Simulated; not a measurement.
**Carriers in TiO2**

Aim: where do the bands of TiO2 have their extrema, how heavy are electrons and holes, and what Seebeck coefficient follows?

Program: an electronic-structure code. Level of theory: DFT PBEsol, scalar-relativistic, plane waves, PAW; PAW set soft_1. Results are calculated unless marked as measured.

## (1) The starting structure

The structure is cubic, space group Fd-3m (No. 227). Conventional cell: a = 8.438 Å, b = 8.438 Å, c = 8.438 Å, α = 90.00°, β = 90.00°, γ = 90.00°. Nearest to Ti lie 6 O at 1.99 Å. Nearest to O lie 3 Ti at 1.99 Å. Farther neighbours and most contacts between anions are not listed.

## (2) A first look on a coarse mesh

A cheap first run: it tells metal from semiconductor and sets the mesh and the occupations of what follows.

Input file input.yaml:

```yaml
crystal:
  lattice:
    - [0.0, 4.219175, 4.219175]
    - [4.219175, 0.0, 4.219175]
    - [4.219175, 4.219175, 0.0]
  atoms:
    - { symbol: Ti, position: [0.625, 0.625, 0.125] }
    - { symbol: Ti, position: [0.125, 0.625, 0.625] }
    - { symbol: Ti, position: [0.625, 0.125, 0.625] }
    - { symbol: Ti, position: [0.625, 0.625, 0.625] }
    - { symbol: O, position: [0.390799, 0.390799, 0.390799] }
    - { symbol: O, position: [0.390799, 0.827603, 0.390799] }
    - { symbol: O, position: [0.390799, 0.390799, 0.827603] }
    - { symbol: O, position: [0.827603, 0.390799, 0.390799] }
    - { symbol: O, position: [0.859201, 0.859201, 0.422397] }
    - { symbol: O, position: [0.422397, 0.859201, 0.859201] }
    - { symbol: O, position: [0.859201, 0.422397, 0.859201] }
    - { symbol: O, position: [0.859201, 0.859201, 0.859201] }
kpoints:
  mp_grid: { grid: [4, 4, 4] }
hamiltonian:
  xc: pbesol
  pseudopotentials: { kind: paw, paw: { folder: soft_1 }, xc_functional: pbe }
scf:
  occupations: { method: gaussian, width: 0.1 }
output:
  forces: true
  stress: true
  eigenvalues: true
basis:
  ecutwfc: 600.0
```

Started as:

```sh
$ dft run input.yaml --threads 4 --pin off --max-ram 16384MiB --backend cpu --events-out ev --progress --plain --runs-dir out
```

Numbers of over 12 decimals in the logs are rounded to 6 here.

Log:

```text
Engine: dft, aarch64-unknown-linux-gnu
Pseudopotentials: kind: paw
Pseudopotential: Ti, paw, valence charge 12, recommended cutoff 420 eV (normal), soft_1/Ti.paw
Pseudopotential: O, paw, valence charge 6, recommended cutoff 420 eV (normal), soft_1/O.paw
Functional definition: PBEsol
  exchange = pbesol_x
  correlation = pbesol_c
Crystal: 12 atoms, lattice volume = 150.215 Å³
Basis set: ecut = 600 eV, 5029 PW (Γ), exchange–correlation on 96×96×96 points (8 copies of the dense FFT grid, shifted against one another)
Bands: 60, of which v1, the nominal top of the filled ones, is band 48 counted from 1 (47 counted from 0)
Symmetry: 48 space group operations
Space group: Fd-3m (ITA 227), of the structure as read, at distance tolerance 5.3e-5 Å
k-points: 8 of 64
Non-local potential: Ti, projectors of the file, l = 0: 3, l = 1: 2, l = 2: 3, l = 3: 1
Non-local potential: O, projectors of the file, l = 0: 2, l = 1: 2, l = 2: 1
PAW form: soft (Blöchl's): semilocal exchange-correlation on the pseudo side does not see the compensation charge
PAW frozen core: Ti, regenerated for the run's functional, and the local potential with it (the file was generated under x = pbe(κ = 0.804, μ = 0.219515), c = pbe(β = 0.066725))
PAW frozen core: O, regenerated for the run's functional, and the local potential with it (the file was generated under x = pbe(κ = 0.804, μ = 0.219515), c = pbe(β = 0.066725))
PAW one-centre angular grid: Ti, 590 points (default); XC on 64 Gauss nodes
PAW one-centre angular grid: O, 110 points (default); XC on 64 Gauss nodes
Initial density: superposition of atomic densities (chi_scale 0.1, normalization cell, long waves kept (reshape's long-wave potential 0.07 eV rms))
Initial wavefunctions: pseudopotential atomic-orbital guess
Functional: x = pbesol(κ = 0.804, μ = 0.123457), c = pbesol(β = 0.046)
SCF iter   1: F=—  HF=-14399.275957 eV  |F-HF|=—  |Δ(HF+E_count)|=         —  Δρ=5.41e-2  dr2=7.99e0  ethr=3.10e-3  ⟨swp⟩=6.1  Hψ=1728  notcnv=0
preconditioner: auto → Resta (q_TF=auto, 2.532 Å⁻¹)  ε∞=8.4  [insulator: Δε(μ)=1.462 eV  Ē_g=8.927 eV  σ=0.100 eV  W_gap=1.00  n_scr=50 (ndim 8)  ℏωp=24.2 eV  f_vac=0.079  D(μ)=0.00/eV (n_scr^D=0)  ε∞_Penn≈8.4]
SCF iter   2: F=—  HF=-14398.140886 eV  |F-HF|=—  |Δ(HF+E_count)|=    1.14e0  Δρ=3.61e-2  dr2=3.17e0  ethr=3.10e-3  ⟨swp⟩=2.0  Hψ=770  notcnv=0  defer=52
SCF iter   3: F=—  HF=-14397.761041 eV  |F-HF|=—  |Δ(HF+E_count)|=   3.80e-1  Δρ=3.83e-2  dr2=2.78e0  ethr=3.10e-3  ⟨swp⟩=2.9  Hψ=740  notcnv=0  defer=12
automatic band count: iteration 3 solves 55 bands in place of 60: the levels show a gap, and the empty bands left out lie too high to hold charge; the band table lists the bands solved (type scf.n_extra_bands for more)
SCF iter   4: F=—  HF=-14397.296431 eV  |F-HF|=—  |Δ(HF+E_count)|=   4.65e-1  Δρ=6.12e-3  dr2=8.38e-2  ethr=2.89e-3  ⟨swp⟩=2.0  Hψ=705  notcnv=0  defer=14
SCF iter   5: F=—  HF=-14397.326882 eV  |F-HF|=—  |Δ(HF+E_count)|=   3.05e-2  Δρ=2.10e-3  dr2=1.08e-2  ethr=8.73e-5  ⟨swp⟩=2.0  Hψ=637  notcnv=0  defer=14
SCF iter   6: F=—  HF=-14397.336940 eV  |F-HF|=—  |Δ(HF+E_count)|=   1.01e-2  Δρ=5.52e-4  dr2=5.42e-4  ethr=1.13e-5  ⟨swp⟩=2.0  Hψ=659  notcnv=0  defer=14
SCF iter   7: F=—  HF=-14397.337964 eV  |F-HF|=—  |Δ(HF+E_count)|=   1.02e-3  Δρ=1.50e-4  dr2=4.18e-5  ethr=5.65e-7  ⟨swp⟩=2.0  Hψ=680  notcnv=0  defer=14
SCF iter   8: F=—  HF=-14397.337857 eV  |F-HF|=—  |Δ(HF+E_count)|=   1.07e-4  Δρ=5.16e-5  dr2=4.46e-6  ethr=4.36e-8  ⟨swp⟩=2.6  Hψ=885  notcnv=0  defer=14
SCF iter   9: F=—  HF=-14397.337858 eV  |F-HF|=—  |Δ(HF+E_count)|=   1.73e-6  Δρ=1.50e-5  dr2=4.39e-7  ethr=4.65e-9  ⟨swp⟩=2.0  Hψ=596  notcnv=0  defer=14
SCF iter  10: F=-14397.337859 eV  HF=-14397.337859 eV  |F-HF|=1.14e-7  |Δ(HF+E_count)|=   7.94e-7  Δρ=3.63e-6  dr2=2.15e-8  ethr=1.04e-10  ⟨swp⟩=12.5  Hψ=2048  notcnv=0
SCF 1 converged in 10 iterations: F = -14397.337859 eV  dr2 = 2.15e-8
  greatest PAW one-centre occupation: 0.998 electrons in one spin orbital (limit 2), on the Ti atom at site 3 (counted from 0), in its partial waves of l = 0
SCF converged after 10 iterations
Free energy (F): -14397.337859 eV
Harris-Foulkes:  -14397.337859 eV  (|F-HF|=1.14e-7)
Internal energy: -14397.337859 eV  (E = F + TS)
E sigma→0 (E₀):  -14397.337859 eV
Fermi energy:    6.342794 eV
--- Per-component energies (eV) ---
  E_band       = -1066.163935
  E_kinetic    = 2449.084788
  E_local      = -8939.564001  (includes V_loc(G=0)·N_el)
  E_nonlocal   = 653.887177
  E_hartree    = 3548.257190
  E_xc         = -1026.663159
  E_vxc        = -1305.627287  (∫ρ·V_xc dr)
  E_paw        = -5311.569314  (= ΣΔE_a)
  E_vpaw       = -1020.462691  (= ΣTr[D̂ρ^β])
  E_aug_tail   = 0.001482  (compensation charges beyond the density's cutoff)
  E_ewald      = -5771.611865
  E_core_change = 0.839841  (= ΣΔE_core)
  E_smearing   = -0.000000  (= −TS)
  E_closure    = -0.000000  (closes the sum)
  Σ components = -14397.337859   (vs F -14397.337859, Δ=0.00e0)
--- Forces (eV/Å), atoms counted from 1 ---
  atom   1  Ti     0.00000000    -0.00000000    -0.00000000
  atom   2  Ti     0.00000000    -0.00000000     0.00000000
  atom   3  Ti     0.00000000    -0.00000000    -0.00000000
  atom   4  Ti     0.00000000    -0.00000000    -0.00000000
  atom   5  O      0.25347283     0.25347283     0.25347283
  atom   6  O     -0.25347283     0.25347283    -0.25347283
  atom   7  O     -0.25347283    -0.25347283     0.25347283
  atom   8  O      0.25347283    -0.25347283    -0.25347283
  atom   9  O      0.25347283     0.25347283    -0.25347283
  atom  10  O     -0.25347283     0.25347283     0.25347283
  atom  11  O      0.25347283    -0.25347283     0.25347283
  atom  12  O     -0.25347283    -0.25347283    -0.25347283
  max |Σ_I F_I| component: 1.67e-16 eV/Å
--- Stress (GPa, compression-positive) ---
       -6.607858      -0.000000      -0.000000
       -0.000000      -6.607858      -0.000000
        0.000000       0.000000      -6.607858
  P = ⅓ Tr σ = -6.6079 GPa (-66.079 kbar)
--- Band table (eV; the first three rows and the last of 8) ---
  k-point 0: bands = [... 44 lower, 4.5908, 5.4519, 5.4519, 5.4519, 7.2152, 7.2152, 8.7335, 8.7335, ... 3 higher]
  k-point 1: bands = [... 44 lower, 4.7135, 4.9588, 5.4548, 5.4548, 7.5942, 7.5942, 8.8143, 8.8143, ... 3 higher]
  k-point 2: bands = [... 44 lower, 4.7831, 4.8300, 5.4577, 5.4577, 7.9522, 7.9522, 8.9444, 8.9444, ... 3 higher]
  k-point 7: bands = [... 44 lower, 4.9690, 4.9690, 5.0264, 5.0264, 8.5168, 8.5168, 8.5853, 8.5853, ... 3 higher]
```

It took 3 s on 4 threads of Arm Neoverse V1, shared host; peak memory 0.69 GiB; 9.7 s of CPU time.

In the SCF lines HF is the Harris–Foulkes energy and dr2 the Hartree energy of the density residual, in eV; the loop may stop once dr2 is under the threshold and the program's other checks hold. Hψ counts applications of the Hamiltonian.

This step gave:

- free energy: -14397.3379 eV
- pressure: -6.608 GPa
- energy per atom: -1199.7782 eV
- volume per atom: 12.52 Å³/atom
- VBM k: 0, 0, -0.5
- CBM k: 0, 0, 0
- gap on the ground-state mesh: 1.757 eV
- direct gap on the ground-state mesh: 1.763 eV

Force by atom:

| atom | x (eV/Å) | y (eV/Å) | z (eV/Å) | size |
| --- | --- | --- | --- | --- |
| Ti1 | 0.000 | 0.000 | 0.000 | 0.000 |
| Ti2 | 0.000 | 0.000 | 0.000 | 0.000 |
| Ti3 | 0.000 | 0.000 | 0.000 | 0.000 |
| Ti4 | 0.000 | 0.000 | 0.000 | 0.000 |
| O5 | 0.253 | 0.253 | 0.253 | 0.439 |
| O6 | -0.253 | 0.253 | -0.253 | 0.439 |
| O7 | -0.253 | -0.253 | 0.253 | 0.439 |
| O8 | 0.253 | -0.253 | -0.253 | 0.439 |
| O9 | 0.253 | 0.253 | -0.253 | 0.439 |
| O10 | -0.253 | 0.253 | 0.253 | 0.439 |
| O11 | 0.253 | -0.253 | 0.253 | 0.439 |
| O12 | -0.253 | -0.253 | -0.253 | 0.439 |

The cell starts stretched (-6.6 GPa), and the mesh shows a gap of 1.76 eV.

## (3) Relaxing the structure

Gaps and masses hang on the geometry, which is therefore relaxed at this level first.

input.yaml, as its differences from that of step 2:

```diff
@@ -19,3 +19,3 @@
 kpoints:
-  mp_grid: { grid: [4, 4, 4] }
+  mp_grid: { grid: [6, 6, 6] }
 hamiltonian:
@@ -24,3 +24,3 @@
 scf:
-  occupations: { method: gaussian, width: 0.1 }
+  occupations: { method: gaussian, width: 0.02 }
 output:
@@ -31 +31,6 @@
   ecutwfc: 600.0
+relax:
+  adjacent_minimum: "off"
+  f_tol: 0.005
+  max_steps: 80
+  cell: { stress_tol: 0.05 }
```

Log:

```text
[...]
Crystal: 12 atoms, lattice volume = 150.215 Å³
Basis set: ecut = 600 eV, 5029 PW (Γ), exchange–correlation on 96×96×96 points (8 copies of the dense FFT grid, shifted against one another)
Bands: 60, of which v1, the nominal top of the filled ones, is band 48 counted from 1 (47 counted from 0)
Symmetry: 48 space group operations
[...]
k-points: 16 of 216
[...]
SCF iter   1: F=—  HF=-14399.264309 eV  |F-HF|=—  |Δ(HF+E_count)|=         —  Δρ=5.38e-2  dr2=7.91e0  ethr=3.10e-3  ⟨swp⟩=6.2  Hψ=3412  notcnv=0
[...]
SCF iter  10: F=-14397.338514 eV  HF=-14397.338514 eV  |F-HF|=1.42e-7  |Δ(HF+E_count)|=   7.20e-7  Δρ=4.15e-6  dr2=3.91e-8  ethr=1.04e-10  ⟨swp⟩=10.2  Hψ=4846  notcnv=0
SCF 1 converged in 10 iterations: F = -14397.338514 eV  dr2 = 3.91e-8
[...]
relax step   1: F+E_penalty+E_count = -14397.33851382 eV  Δ(F+E_penalty+E_count) = +0.000e0 eV  max|allowed force component| = 2.533e-1 eV/Å  Δτ_max = 0.0000 Å  P = -6.609 GPa  Ω = 150.215 Å³  (10 SCF iters, dr2 threshold 1.00e-7 eV, accepted)
Crystal: 12 atoms, lattice volume = 144.870 Å³
Basis set: ecut = 600 eV, 4909 PW (Γ), exchange–correlation on 96×96×96 points (8 copies of the dense FFT grid, shifted against one another)
[...]
iter 1 solved again at ethr=2.93e-5 eV; its pass at ethr=3.10e-3 eV (dr2=2.81e-2 eV) is discarded
[...]
SCF iter   7: F=-14397.440936 eV  HF=-14397.440936 eV  |F-HF|=2.48e-7  |Δ(HF+E_count)|=   1.01e-5  Δρ=1.12e-5  dr2=2.06e-7  ethr=1.25e-9  ⟨swp⟩=4.6  Hψ=4160  notcnv=0
SCF 2 converged in 7 iterations: F = -14397.440936 eV  dr2 = 2.06e-7
relax step   2: F+E_penalty+E_count = -14397.44093603 eV  Δ(F+E_penalty+E_count) = -1.024e-1 eV  max|allowed force component| = 1.528e-1 eV/Å  Δτ_max = 0.0151 Å  P = -1.909 GPa  Ω = 144.870 Å³  energy of the carried Pulay correction = +5.867e-4 eV  (7 SCF iters, dr2 threshold 1.20e-6 eV, accepted)
Crystal: 12 atoms, lattice volume = 144.365 Å³
[...]
SCF iter   6: F=-14397.453807 eV  HF=-14397.453807 eV  |F-HF|=9.01e-9  |Δ(HF+E_count)|=   1.70e-6  Δρ=1.10e-5  dr2=2.24e-7  ethr=1.25e-9  ⟨swp⟩=6.3  Hψ=3950  notcnv=0
SCF 3 converged in 6 iterations: F = -14397.453807 eV  dr2 = 2.24e-7
relax step   3: F+E_penalty+E_count = -14397.45380685 eV  Δ(F+E_penalty+E_count) = -1.287e-2 eV  max|allowed force component| = 2.200e-2 eV/Å  Δτ_max = 0.0112 Å  P = +0.216 GPa  Ω = 144.365 Å³  energy of the carried Pulay correction = +6.432e-4 eV  (6 SCF iters, dr2 threshold 1.20e-6 eV, accepted)
[...]
relax step   4: F+E_penalty+E_count = -14397.45405970 eV  Δ(F+E_penalty+E_count) = -2.528e-4 eV  max|allowed force component| = 3.501e-4 eV/Å  Δτ_max = 0.0017 Å  P = -0.001 GPa  Ω = 144.357 Å³  energy of the carried Pulay correction = +6.440e-4 eV  (5 SCF iters, dr2 threshold 1.17e-7 eV, accepted)
[...]
SCF iter   5: F=-14397.453460 eV  HF=-14397.453460 eV  |F-HF|=1.09e-11  |Δ(HF+E_count)|=  2.15e-10  Δρ=1.57e-7  dr2=6.61e-11  ethr=1.00e-12  ⟨swp⟩=5.0  Hψ=3147  notcnv=0
SCF 5 converged in 5 iterations: F = -14397.453460 eV  dr2 = 6.61e-11
relax step   5: F+E_penalty+E_count = -14397.45345954 eV  Δ(F+E_penalty+E_count) = +6.002e-4 eV  max|allowed force component| = 3.100e-4 eV/Å  Δτ_max = 0.0000 Å  P = -0.003 GPa  Ω = 144.357 Å³  stress off target by 2.99e-3 GPa  SCF on the basis re-selected at this cell (its energy is not comparable with the rows above)  (5 SCF iters)
basis re-selected at this cell: Δ(F+E_penalty+E_count) = +6.002e-4 eV, ΔP = -0.002 GPa vs the last step (what re-selecting the basis moved, of the pressure what is left beyond the Pulay correction that the steps carried, after the strain that the cell walked since its last selection, with what the two solves' SCF thresholds leave and, on support functions, any second-order correction that the steps lacked; it is no m [...]
SCF converged after 5 iterations
Free energy (F): -14397.453460 eV
[...]
Internal energy: -14397.453460 eV  (E = F + TS)
E sigma→0 (E₀):  -14397.453460 eV
Fermi energy:    6.845739 eV
[...]
--- Forces (eV/Å), atoms counted from 1 ---
  atom   1  Ti    -0.00000000    -0.00000000     0.00000000
  atom   2  Ti     0.00000000     0.00000000    -0.00000000
  atom   3  Ti     0.00000000     0.00000000     0.00000000
  atom   4  Ti     0.00000000     0.00000000    -0.00000000
  atom   5  O      0.00030998     0.00030998     0.00030998
  atom   6  O     -0.00030998     0.00030998    -0.00030998
  atom   7  O     -0.00030998    -0.00030998     0.00030998
  atom   8  O      0.00030998    -0.00030998    -0.00030998
  atom   9  O      0.00030998     0.00030998    -0.00030998
  atom  10  O     -0.00030998     0.00030998     0.00030998
  atom  11  O      0.00030998    -0.00030998     0.00030998
  atom  12  O     -0.00030998    -0.00030998    -0.00030998
  max |Σ_I F_I| component: 6.34e-18 eV/Å
--- Stress (GPa, compression-positive) ---
       -0.002995      -0.000000      -0.000000
       -0.000000      -0.002995      -0.000000
       -0.000000      -0.000000      -0.002995
  P = ⅓ Tr σ = -0.0030 GPa (-0.030 kbar)
--- Band table (eV; the first three rows and the last of 16) ---
  k-point 0: bands = [... 44 lower, 5.0579, 5.9159, 5.9159, 5.9159, 7.7406, 7.7406, 9.3504, 9.3504, ... 8 higher]
  k-point 1: bands = [... 44 lower, 5.1250, 5.6464, 5.9171, 5.9171, 7.9513, 7.9513, 9.3918, 9.3918, ... 8 higher]
  k-point 2: bands = [... 44 lower, 5.1634, 5.2537, 5.9261, 5.9261, 8.3401, 8.3401, 9.4882, 9.4882, ... 8 higher]
  k-point 15: bands = [... 44 lower, 5.3596, 5.3596, 5.5648, 5.5648, 9.0719, 9.0719, 9.2408, 9.2408, ... 8 higher]
--- Relaxed structure (4 steps of the walk, 4 accepted, 1 SCFs on fresh bases) ---
  F+E_penalty+E_count = -14397.45345954 eV   max|allowed force component| = 3.100e-4 eV/Å   (the final SCF, on the basis selected at the relaxed cell)
  cell:  # Å, volume = 144.3573 Å³
    - [0, 4.163605, 4.163605]
    - [4.163605, 0, 4.163605]
    - [4.163605, 4.163605, 0]
  atoms:
    - { symbol: Ti, position: [0.625, 0.625, 0.125000] }
    - { symbol: Ti, position: [0.125000, 0.625, 0.625] }
    - { symbol: Ti, position: [0.625, 0.125000, 0.625] }
    - { symbol: Ti, position: [0.625, 0.625, 0.625] }
    - { symbol: O, position: [0.390413, 0.390413, 0.390413] }
    - { symbol: O, position: [0.390413, 0.828761, 0.390413] }
    - { symbol: O, position: [0.390413, 0.390413, 0.828761] }
    - { symbol: O, position: [0.828761, 0.390413, 0.390413] }
    - { symbol: O, position: [0.859587, 0.859587, 0.421239] }
    - { symbol: O, position: [0.421239, 0.859587, 0.859587] }
    - { symbol: O, position: [0.859587, 0.421239, 0.859587] }
    - { symbol: O, position: [0.859587, 0.859587, 0.859587] }
```

It took 22 s on 4 threads; peak memory 0.78 GiB.

The steps of the relaxation:

| step | energy less that of the first step (eV) | largest force component (eV/Å) | pressure (GPa) | volume (Å³) |
| --- | --- | --- | --- | --- |
| 1 | 0.0000 | 0.2533 | -6.61 | 150.21 |
| 2 | -0.1024 | 0.1528 | -1.91 | 144.87 |
| 3 | -0.1153 | 0.0220 | 0.22 | 144.36 |
| 4 | -0.1155 | 0.0003 | 0.00 | 144.36 |
| 5* | -0.1149 | 0.0003 | 0.00 | 144.36 |

Relaxation steps marked * repeat the geometry before them on a plane-wave basis chosen anew for their cell, so energy and pressure can jump there.

Forces are held to the 48 operations that the run works with; a distortion that breaks them can't arise in this run.

| conventional cell, symmetrised | before | after | change |
| --- | --- | --- | --- |
| a (Å) | 8.438 | 8.327 | -1.3 % |
| b (Å) | 8.438 | 8.327 | -1.3 % |
| c (Å) | 8.438 | 8.327 | -1.3 % |
| volume (Å³/atom) | 12.52 | 12.03 | -3.9 % |

This step gave:

* free energy: -14397.4535 eV
* pressure: -0.002995 GPa
* energy per atom: -1199.7878 eV
* volume per atom: 12.03 Å³/atom
* VBM k: 0, 0.1667, -0.1667
* gap on the ground-state mesh: 1.790 eV
* direct gap on the ground-state mesh: 1.825 eV

The relaxation ends with a largest force component of 3.1e-4 eV/Å and a pressure of 0.00 GPa.

## (4) Tighter thresholds

The runs that follow take small differences, which need a base closer to rest than an ordinary relaxation gives.

Input file input.yaml:

```yaml
crystal:
  lattice:
    - [0.0, 4.1636054903, 4.1636054903]
    - [4.1636054903, 0.0, 4.1636054903]
    - [4.1636054903, 4.1636054903, 0.0]
  atoms:
    - { symbol: Ti, position: [0.625, 0.625, 0.125] }
    - { symbol: Ti, position: [0.125, 0.625, 0.625] }
    - { symbol: Ti, position: [0.625, 0.125, 0.625] }
    - { symbol: Ti, position: [0.625, 0.625, 0.625] }
    - { symbol: O, position: [0.3904128631, 0.3904128631, 0.3904128631] }
    - { symbol: O, position: [0.3904128631, 0.8287614108, 0.3904128631] }
    - { symbol: O, position: [0.3904128631, 0.3904128631, 0.8287614108] }
    - { symbol: O, position: [0.8287614108, 0.3904128631, 0.3904128631] }
    - { symbol: O, position: [0.8595871369, 0.8595871369, 0.4212385892] }
    - { symbol: O, position: [0.4212385892, 0.8595871369, 0.8595871369] }
    - { symbol: O, position: [0.8595871369, 0.4212385892, 0.8595871369] }
    - { symbol: O, position: [0.8595871369, 0.8595871369, 0.8595871369] }
kpoints:
  mp_grid: { grid: [6, 6, 6] }
hamiltonian:
  xc: pbesol
  pseudopotentials: { kind: paw, paw: { folder: soft_1 }, xc_functional: pbe }
scf:
  occupations: { method: fixed }
output:
  forces: true
  stress: true
  eigenvalues: true
basis:
  ecutwfc: 600.0
relax:
  adjacent_minimum: "off"
  f_tol: 0.001
  max_steps: 60
  cell: { stress_tol: 0.01 }
```

Log:

```text
[...]
Crystal: 12 atoms, lattice volume = 144.357 Å³
Basis set: ecut = 600 eV, 4909 PW (Γ), exchange–correlation on 96×96×96 points (8 copies of the dense FFT grid, shifted against one another)
Bands: 60, of which v1, the nominal top of the filled ones, is band 48 counted from 1 (47 counted from 0)
Symmetry: 48 space group operations
[...]
k-points: 16 of 216
[...]
- { symbol: O, position: [0.390412863075, 0.828761410775, 0.390412863075] }
    - { symbol: O, position: [0.390412863075, 0.390412863075, 0.828761410775] }
    - { symbol: O, position: [0.828761410775, 0.390412863075, 0.390412863075] }
    - { symbol: O, position: [0.859587, 0.859587, 0.421239] }
    - { symbol: O, position: [0.421239, 0.859587, 0.859587136925] }
    - { symbol: O, position: [0.859587, 0.421239, 0.859587136925] }
    - { symbol: O, position: [0.859587, 0.859587, 0.859587] }
[key lines of the parts left out:]
SCF converged after 6 iterations
Free energy (F): -14397.453460 eV
Fermi energy:    5.950487 eV
P = ⅓ Tr σ = -0.0030 GPa (-0.030 kbar)
```

The job ended after 10 s (4 threads; peak memory 0.77 GiB).

Little changed from the start: no atom moved by 0.005 Å and no cell edge by 0.1 %.

This step gave:

```
pressure : -0.002994 GPa
```

[end of part 1 of 3]

[Launcher and loader lines and one remark on files are left out of these logs.]

[Logs are printed without paths, hosts, clocks, repeated set-up lines and the standing remarks that a program may print on its own settings, such as how far it seeks lower states.]

[Hosts, paths, dates, database ids (printed as entryN), source tags and the programs' standing remarks are cut or masked in the printed files.]
